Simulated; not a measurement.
# LiGa with a Ga vacancy: unfolded bands, part 2 of 2

How much of the parent's band structure survives the defect in LiGa with a Ga vacancy?

DFT, PBEsol, plane-wave PAW, default files, scalar-relativistic.

So far. Step 2 (The host crystal): The run ends at a pressure of -0.78 GPa.

## Step 4: Unfolding onto the small cell (continued)

Electrostatic potential energy in the ac plane at fractional y = 0.750, through the centre, with atoms of Ga and Li within 0.45 Å of it. With pseudopotentials it is smooth inside the atoms' cores, unlike the true potential.

Ten even steps from '_' (-18 eV) to '@' (11 eV), each cell a mean:
```
%%%%%%%%%%%%%%%%%%%%@@@@@@@@@@@@%%
@@%%%%######%%%%@@@@@@@@@@@@@@@@@@
@@%%##==::==##%%@@@@@@@@@@@@@@@@@@
@@%%**..____**%%@@@@@@@@@@@@@@@@@@
@@%%**______**%%@@@@@@@@@@@@@@@@@@
@@%%##==::==##%%@@@@@@@@@@@@@@@@@@
@@%%%%%%##%%%%%%@@@@@@@@@@@@@@@@@@
%%%%%%%%%%%%%%%%%%%%@@@@@@@@@@@@%%
%%%%%%%%%%%%%%%%%%%%@@@@@@@@@@@@%%
%%%%%%##**##%%%%%%%%%%%%%%%%%%%%%%
@@%%**--..::**%%%%%%%%##****##%%%%
%%##::______::##%%%%%%==____==##%%
%%**::______..**%%%%##::____::##%%
%%##--______--##%%%%%%==__..==##%%
@@%%**--::::**%%%%%%%%##****##%%%%
%%%%%%##**##%%%%%%%%%%%%%%%%%%%%%%
%%%%@@%%%%%%@@%%%%%%@@@@@@@@@@@@%%
```
Columns run along a (6.2 Å; values clipped at the 3rd and 97th percentile), rows up along c (6.2 Å). Atoms in or near the plane, at fractional coordinates: Ga at (0.25, 0.25), Li at (0.75, 0.25), Li at (0.25, 0.75).

Valence density in the ac plane at fractional y = 0.750, through the centre, with atoms of Ga and Li within 0.45 Å of it. It is the smooth field of the valence electrons, not physical close to the nuclei.

Ten steps, logarithmic in the rise over the least value, from '_' (0 e/Å³) to '@' (36 e/Å³), each cell a mean:
```
__________________________________
__________________________________
______..::..______________________
______==**==______________________
______==**==______________________
______..::..______________________
__________________________________
__________________________________
__________________________________
______......______________________
____..::::::..____________________
__..::++##++::..______..====..____
__..--##@@##::..______::****::____
__..::++##++::..______..====..____
____..::--::..____________________
______......______________________
__________________________________
```
Columns run along a (6.2 Å), rows up along c (6.2 Å). Atoms in or near the plane, at fractional coordinates: Ga at (0.25, 0.25), Li at (0.75, 0.25), Li at (0.25, 0.75).

The spectra weight each projected shell by its atomic cross section (Dirac–Hartree–Slater) and angular factor, for unpolarised light with the analyser at 45° from the beam. Broadening, on top of any smearing of the DOS itself: a Gaussian of 0.45 eV and a Lorentzian of 0.2 eV plus 0.03 times the binding energy (full widths), Fermi edge at 77 K. Curves are cut 10 eV under the photon energy, above any shell that the free atom's threshold puts out of reach, or at the lower edge of the window: 11.2 eV at 21.2 eV, 16.8 eV at 60 eV, 16.8 eV at 1486.7 eV, 16.8 eV at 5414.7 eV and 16.8 eV at 9251.7 eV. A star in tables and legends marks shells that hold the states left over by the projection (0.5 % of the filled ones), a stand-in for orbitals that the files don't project on. Dipole terms alone, which is rough above 3 keV; no background, satellites or final-state effects.

How the area divides among the shells (%):

| shell | 21.2 eV | 60 eV | 1486.7 eV | 5414.7 eV | 9251.7 eV |
| --- | --- | --- | --- | --- | --- |
| Ga 4s | 1.1 | 0.7 | 3.9 | 24.1 | 43.4 |
| Ga 4p | 81.7 | 0.4 | 3.1 | 9.0 | 11.0 |
| Ga 3d | 0.0 | 98.6 | 93.0 | 66.9 | 45.5 |
| Li 2s | 16.7 | 0.2 | 0.0 | 0.0 | 0.0 |

Cross sections used, in Mb an electron:

| shell | 21.2 eV | 60 eV | 1486.7 eV | 5414.7 eV | 9251.7 eV |
| --- | --- | --- | --- | --- | --- |
| Ga 4s | 0.0091 | 0.060 | 5.8e-4 | 4.1e-5 | 1.2e-5 |
| Ga 4p | 0.35 | 0.013 | 2.1e-4 | 6.6e-6 | 1.3e-6 |
| Ga 3d | - | 0.76 | 0.0015 | 1.1e-5 | 1.2e-6 |
| Li 2s | 0.47 | 0.060 | 1.1e-5 | 1.7e-7 | 2.9e-8 |

States with weight above 0.08 nearest the zero at Γ of the zone, within the window kept, -8.9 to 3.3 eV (levels that the program groups as degenerate share a row):

| E (eV) | weight, total |
| --- | --- |
| -3.33 | 0.14 |
| -1.68 | 0.13 |
| 0.87 | 0.43 |
| 1.22 | 0.47 |
| 1.66 | 2.92 |
| 2.64 | 2.45 |

States with weight above 0.08 nearest the zero at X of the zone, within the window kept, -8.9 to 3.3 eV (levels that the program groups as degenerate share a row):

| E (eV) | weight, total |
| --- | --- |
| -6.54 | 0.67 |
| -6.33 | 0.99 |
| -3.33 | 0.29 |
| -2.59 | 1.00 |
| -1.68 | 0.96 |
| 0.74 | 0.67 |
| 0.87 | 0.86 |
| 1.22 | 0.18 |
| 2.64 | 0.18 |

States with weight above 0.08 nearest the zero at U of the zone, within the window kept, -8.9 to 3.3 eV (levels that the program groups as degenerate share a row):

| E (eV) | weight, total |
| --- | --- |
| -5.56 | 0.63 |
| -3.37 | 0.60 |
| -2.99 | 0.35 |
| -2.60 | 0.14 |
| -2.28 | 0.09 |
| -2.27 | 0.13 |
| -1.41 | 0.72 |
| -0.93 | 0.09 |
| 1.03 | 0.79 |
| 3.05 | 0.52 |

States with weight above 0.08 nearest the zero at K of the zone, within the window kept, -8.9 to 3.3 eV (levels that the program groups as degenerate share a row):

| E (eV) | weight, total |
| --- | --- |
| -5.56 | 0.63 |
| -3.37 | 0.60 |
| -2.99 | 0.35 |
| -2.60 | 0.14 |
| -2.28 | 0.09 |
| -2.27 | 0.13 |
| -1.41 | 0.72 |
| -0.93 | 0.09 |
| 1.03 | 0.79 |
| 3.05 | 0.52 |

The largest force component on a free atom is 0.010 eV/Å, so the atoms are at rest for these settings too. At the Fermi level the DOS is 1.76 states/eV a cell, and on the broadened curves Ga 4p holds 78 % of the total there.

## Step 5: Another try

In this try the input is made faulty on purpose, to show what that does.

This step: DFT, PBEsol, plane-wave PAW, default files, scalar-relativistic; changed: scf.max_iter = 50.

Contents of input.yaml:

```yaml
crystal:
  lattice:
    - [6.169, 0.0, 0.0]
    - [0.0, 6.169, 0.0]
    - [0.0, 0.0, 6.169]
  atoms:
    - { symbol: Ga, position: [0.25, 0.25, 0.75] }
    - { symbol: Ga, position: [0.25, 0.75, 0.25] }
    - { symbol: Ga, position: [0.75, 0.25, 0.25] }
    - { symbol: Ga, position: [0.5042977507, 0.5042977507, 0.5042977507] }
    - { symbol: Ga, position: [-0.0042977507, -0.0042977507, 0.5042977507] }
    - { symbol: Ga, position: [-0.0042977507, 0.5042977507, -0.0042977507] }
    - { symbol: Ga, position: [0.5042977507, -0.0042977507, -0.0042977507] }
    - { symbol: Li, position: [0.25, 0.25, 0.25] }
    - { symbol: Li, position: [0.75, 0.75, 0.25] }
    - { symbol: Li, position: [0.75, 0.25, 0.75] }
    - { symbol: Li, position: [0.25, 0.75, 0.75] }
    - { symbol: Li, position: [-0.0196495814, -0.0196495814, -0.0196495814] }
    - { symbol: Li, position: [0.5196495814, 0.5196495814, -0.0196495814] }
    - { symbol: Li, position: [0.5196495814, -0.0196495814, 0.5196495814] }
    - { symbol: Li, position: [-0.0196495814, 0.5196495814, 0.5196495814] }
kpoints:
  mp_grid: { grid: [6, 6, 6] }
scf:
  n_extra_bands: 17
  max_iter: 50
hamiltonian:
  xc: pbesol
  pseudopotentials: { kind: paw }
output:
  forces: true
  stress: true
  eigenstates:
    kpoints:
      - [0.0, 0.0, 0.0]
      - [0.0, 0.25, 0.0]
      - [0.0, 0.5, 0.0]
      - [0.0, -0.25, 0.0]
      - [0.125, 0.0, 0.125]
      - [0.25, 0.0, 0.25]
      # [... 10 more points ...]
      - [0.5, 0.0, 0.0]
      - [0.25, 0.0, 0.0]
    e_range: [-9.0, 4.0]
    unfold: { supercell_matrix: [[-1, 1, 1], [1, -1, 1], [1, 1, -1]] }
```

Started as:

```bash
$ dft run input.yaml --threads 2 --pin off --max-ram 6144MiB --backend cpu --events-out ev --progress --plain --runs-dir out
```

Run time: 0.02 s. Hardware: 2 threads of Arm Neoverse V1, shared host; peak memory 0.023 GiB.

The input was rejected at the start.

The program's message: “Error: YAML parse error: `scf.occupations.method` is required: fixed only where the cell keeps a band gap throughout the run, explicit beside scf.occupations.values (under evaluate: without them), els …”

The change that led to it: scf.occupations = null.

## Step 6: What came out

```
least gap of the main run, on its meshes and path                                                       : under 0.05 eV or none
weight of the stored levels near the edges (6 eV each way at most) held by levels of under half a state : 40 %, in 9.7 levels a point
strongest listed peak within 13 eV of the zero, at 1486.7 eV                                            : 8.0 eV binding, mostly Ga 4s
strongest listed peak within 13 eV of the zero, at 21.2 eV                                              : 1.6 eV binding, mostly Ga 4p
```

In LiGa with a Ga vacancy, 31 % of the unfolded weight of the stored levels near the edges (6 eV each way at most) lies in levels of weight 0.8 or more, which follow one band of the small cell, and 40 % in levels under 0.5; close or degenerate levels can share a band's weight without a visible splitting, and the cell has no clear gap on its mesh. At 21.2 eV the valence spectrum has its highest listed peaks within 10.8 eV at 1.6 eV (Ga 4p), 2.5 eV (Ga 4p), 5.0 eV (Ga 4p) and 8.1 eV (Ga 4p). At 1486.7 eV the valence spectrum has its highest listed peaks within 13 eV at 1.6 eV (Ga 4p), 2.5 eV (Ga 4p), 5.0 eV (Ga 4s), 6.5 eV (Ga 4s) and 8.0 eV (Ga 4s), and the deeper Ga 3d line at 14.8 eV is higher still (without the spin–orbit splitting that a measurement shows). The shell named is the one with most of the intensity, cross sections included, not always the one with most states there. In the main run, from 1486.7 eV towards hard X-rays the Ga 4s share grows by 40 points, as its cross section falls more slowly with photon energy than those of the shells it gains on. Semilocal functionals put filled localised shells such as Ga 3d too near the top of the filled states. Point labels of the unfolded spectra are those of the small cell's ideal zone; band tables of other cells use their own zones, and a strained cell shifts the points a little. One cell of 15 atoms and one direction of each star were sampled; over many such cells the split levels would merge into broadened bands.

[Logs are printed without paths, hosts, clocks, repeated set-up lines and the standing remarks that a program may print on its own settings, such as how far it seeks lower states.]

[Hosts, paths, dates, database ids (printed as entryN), source tags and the programs' standing remarks are cut or masked in the printed files.]

[Maps of the electrostatic potential energy from the program leave out the sawtooth potential of an applied field or a dipole correction, so their vacuum need not be flat; work functions include it.]
